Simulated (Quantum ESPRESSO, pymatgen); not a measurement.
# How much do settings move the PBE cell of LaB6?, part 2 of 2

A determination of LaB6 (Kristallografiya 31 803 1986; from the Crystallography Open Database) has the symmetry Pm-3m by its coordinates and, in the standard setting, a = 4.1570 Å; the temperature isn't stated. No second independent entry passed a screen for date, conditions and known doubts. An edge of 4.157 Å at 300 K is reported in arxiv:2008.00057. The calculations give a static lattice, without the thermal and zero-point expansion that the measured cell holds, so a cell somewhat smaller than measured can be the better one. Before PBE is judged against this, how far do numerical settings move its result?

Plane-wave DFT relaxations.

So far. Step 3 (PBE, cutoff 735 eV): PBE, cutoff 735 eV: volume error -0.4 %, against -0.3 % for PBE; the edges move by 0.03 % at most. Step 4 (PBE, k-mesh 6×6×6): PBE, k-mesh 6×6×6: volume error -0.3 %, against -0.3 % for PBE; the edges move by 0.00 % at most.

## Step 5: PBE, cutoff 408 eV

Level of this step: DFT, PBE, plane waves, GBRV 1.5 ultrasoft potentials, scalar-relativistic, no spin, cell and ions relaxed at zero pressure, no thermal or zero-point expansion (Quantum ESPRESSO).

This run takes the base input with another plane-wave cutoff, for wavefunctions and density alike. Stress converges more slowly with the basis than energy does, so cells feel a low cutoff first.

Input file pw.in:

```
&control
  calculation = 'vc-relax'
  pseudo_dir = './'
  outdir = './tmp'
  disk_io = 'none'
  tstress = .true.
  tprnfor = .true.
  forc_conv_thr = 3.89e-04
  etot_conv_thr = 1.0e-4
  nstep = 60
/
&system
  ibrav = 0
  nat = 7
  ntyp = 2
  ecutwfc = 30
  ecutrho = 180
  occupations = 'smearing'
  smearing = 'fd'
  degauss = 0.00367
/
&electrons
  conv_thr = 3.5e-08
  mixing_beta = 0.4
  electron_maxstep = 120
/
&ions
/
&cell
  press_conv_thr = 0.15
/
ATOMIC_SPECIES
  La 138.905 la_pbe_v1.uspp.F.UPF
  B 10.810 b_pbe_v1.4.uspp.F.UPF
CELL_PARAMETERS angstrom
  4.15706000 0.00000000 0.00000000
  0.00000000 4.15706000 0.00000000
  0.00000000 0.00000000 4.15706000
ATOMIC_POSITIONS crystal
  La 0.00000000 0.00000000 0.00000000
  B 0.19853000 0.50000000 0.50000000
  B 0.50000000 0.19853000 0.50000000
  B 0.80147000 0.50000000 0.50000000
  B 0.50000000 0.80147000 0.50000000
  B 0.50000000 0.50000000 0.19853000
  B 0.50000000 0.50000000 0.80147000
K_POINTS automatic
  8 8 8 0 0 0
```

The run is started by

```
$ OMP_NUM_THREADS=1 mpirun -n 4 pw.x -nk 4 -in pw.in > pw.x.log
```

What it wrote:

```text
[banner, memory and clock lines left out]
Program PWSCF v.7.5 starts

          URL

     Message from routine setup:
     using ibrav=0 with symmetry is DISCOURAGED, use correct ibrav instead

     G-vector sticks info

     bravais-lattice index     =            0
     lattice parameter (alat)  =       7.8557  a.u.
     unit-cell volume          =     484.7920 (a.u.)^3
     number of atoms/cell      =            7
[...]
Computing stress (Cartesian axis) and pressure

     negative rho (up, down):  4.379E-02 0.000E+00
          total   stress  (Ry/bohr**3)                   (kbar)     P=       -0.98
[...]
0.00000000  -0.00000664   0.00000000            0.00       -0.98        0.00
   0.00000000   0.00000000  -0.00000664            0.00        0.00       -0.98

     Message from routine punch:
     Nothing written, as per user request (disk_io='none')

     [... timings left out ...]
[key lines of the parts left out:]
!    total energy              =    -141.20916204 Ry
the Fermi energy is    12.3218 ev
convergence has been achieved in  13 iterations
```

Wall time 33 s (4 MPI ranks of Arm Neoverse V1, shared host); peak memory 0.44 GiB; 2.2 min of CPU time.

Conventional cell: a = 4.1413 Å (-0.38 %); volume 10.147 Å³ an atom.

PBE, cutoff 408 eV: volume error -1.1 %, against -0.3 % for PBE; the edges move by 0.28 % at most.

## Step 6: PBE, k-mesh 10×10×10

This run takes the base input with another k-mesh, to see whether the cell has converged in Brillouin-zone sampling.

Changes to pw.in since step 5:

```diff
@@ -15,4 +15,4 @@
   ntyp = 2
-  ecutwfc = 30
-  ecutrho = 180
+  ecutwfc = 40
+  ecutrho = 240
   occupations = 'smearing'
@@ -47,2 +47,2 @@
 K_POINTS automatic
-  8 8 8 0 0 0
+  10 10 10 0 0 0
```

What it wrote:

```text
[banner, memory and clock lines left out]
Program PWSCF v.7.5 starts

          URL

     Message from routine setup:
     using ibrav=0 with symmetry is DISCOURAGED, use correct ibrav instead

     G-vector sticks info

     bravais-lattice index     =            0
     lattice parameter (alat)  =       7.8557  a.u.
     unit-cell volume          =     484.7920 (a.u.)^3
     number of atoms/cell      =            7
[...]
Computing stress (Cartesian axis) and pressure

     negative rho (up, down):  4.333E-02 0.000E+00
          total   stress  (Ry/bohr**3)                   (kbar)     P=       -0.07
[...]
0.00000000  -0.00000048   0.00000000            0.00       -0.07        0.00
   0.00000000   0.00000000  -0.00000048            0.00        0.00       -0.07

     Message from routine punch:
     Nothing written, as per user request (disk_io='none')

     [... timings left out ...]
[key lines of the parts left out:]
!    total energy              =    -141.21616892 Ry
the Fermi energy is    12.2595 ev
convergence has been achieved in  11 iterations
```

Elapsed: 53 s, on 4 MPI ranks; peak memory 0.52 GiB.

Conventional cell: a = 4.1532 Å (-0.09 %); volume 10.234 Å³ an atom.

PBE, k-mesh 10×10×10: volume error -0.3 %, against -0.3 % for PBE; the edges move by 0.01 % at most.

## Step 7: PBE (QE, PseudoDojo)

Quantum ESPRESSO runs PBE again with another set of potentials, PseudoDojo 0.4.1 norm-conserving, and a cutoff of 1143 eV that wasn't tested.

Changes to pw.in since step 6:

```diff
@@ -15,4 +15,4 @@
   ntyp = 2
-  ecutwfc = 40
-  ecutrho = 240
+  ecutwfc = 84
+  ecutrho = 336
   occupations = 'smearing'
@@ -32,4 +32,4 @@
 ATOMIC_SPECIES
-  La 138.905 la_pbe_v1.uspp.F.UPF
-  B 10.810 b_pbe_v1.4.uspp.F.UPF
+  La 138.905 La.upf
+  B 10.810 B.upf
 CELL_PARAMETERS angstrom
@@ -47,2 +47,2 @@
 K_POINTS automatic
-  10 10 10 0 0 0
+  8 8 8 0 0 0
```

What it wrote:

```text
[banner, memory and clock lines left out]
Program PWSCF v.7.5 starts

          URL

     Message from routine setup:
     using ibrav=0 with symmetry is DISCOURAGED, use correct ibrav instead

     G-vector sticks info

     bravais-lattice index     =            0
     lattice parameter (alat)  =       7.8557  a.u.
     unit-cell volume          =     484.7920 (a.u.)^3
     number of atoms/cell      =            7
[...]
SCF correction compared to forces is large: reduce conv_thr to get better values

     Computing stress (Cartesian axis) and pressure

          total   stress  (Ry/bohr**3)                   (kbar)     P=       -0.23
[...]
0.00000000  -0.00000160   0.00000000            0.00       -0.23        0.00
   0.00000000   0.00000000  -0.00000160            0.00        0.00       -0.23

     Message from routine punch:
     Nothing written, as per user request (disk_io='none')

     [... timings left out ...]
[key lines of the parts left out:]
!    total energy              =    -105.79145147 Ry
the Fermi energy is    12.1842 ev
convergence has been achieved in  15 iterations
```

Elapsed: 2.1 min, on 4 MPI ranks; peak memory 0.4 GiB.

Conventional cell: a = 4.1512 Å (-0.14 %); volume 10.219 Å³ an atom.

PBE (QE, PseudoDojo): volume error -0.4 %, against -0.3 % for PBE; the edges move by 0.04 % at most.

## Step 8: All runs together

```tsv
run	Δa (%)	ΔV (%)	largest atom shift from the start (Å)	wall time
PBE	-0.10	-0.3	0.005	39 s
PBE, cutoff 735 eV	-0.13	-0.4	0.005	78 s
PBE, k-mesh 6×6×6	-0.10	-0.3	0.005	29 s
PBE, cutoff 408 eV	-0.38	-1.1	0.004	33 s
PBE, k-mesh 10×10×10	-0.09	-0.3	0.005	53 s
PBE (QE, PseudoDojo)	-0.14	-0.4	0.005	2.1 min
```

Shifts are changes of fractional coordinates times the final cell. Quantum ESPRESSO times are on 4 MPI ranks of Arm Neoverse V1, shared host.

## Step 9: What came out

```
measured volume                  : 10.262 Å³ an atom
PBE, base settings               : 10.232 Å³ an atom (-0.3 %)
range over the runs of the table : -1.1 to -0.3 %
```

In words: Among the runs of the table, settings and potentials move the PBE volume by 0.8 points at most (PBE, cutoff 408 eV) and single edges by 0.28 %, against a volume error of -0.3 % in the base run. A denser mesh and a higher cutoff move no edge by more than 0.03 %. With other potentials the volume differs by -0.1 points (PBE (QE, PseudoDojo)); their own cutoffs and meshes weren't tested, so this compares set-ups and not programs. Thermal and zero-point motion add to the measured volume, from a few tenths of a percent in stiff or open networks to a few percent in soft salts, soft metals and crystals of the lightest elements. A static lattice lacks it, so the fair target lies below the measured volume, by an amount that wasn't calculated. The series held 10 more runs that this account leaves out, of which 2 used unsound settings on purpose. Their results may lie outside the ranges given here.

[Logs are printed without paths, hosts, clocks, repeated set-up lines and the standing remarks that a program may print on its own settings, such as how far it seeks lower states.]

[Hosts, paths, dates, database ids (printed as entryN), source tags and the programs' standing remarks are cut or masked in the printed files.]

[Quantum ESPRESSO's closing line is left out.]
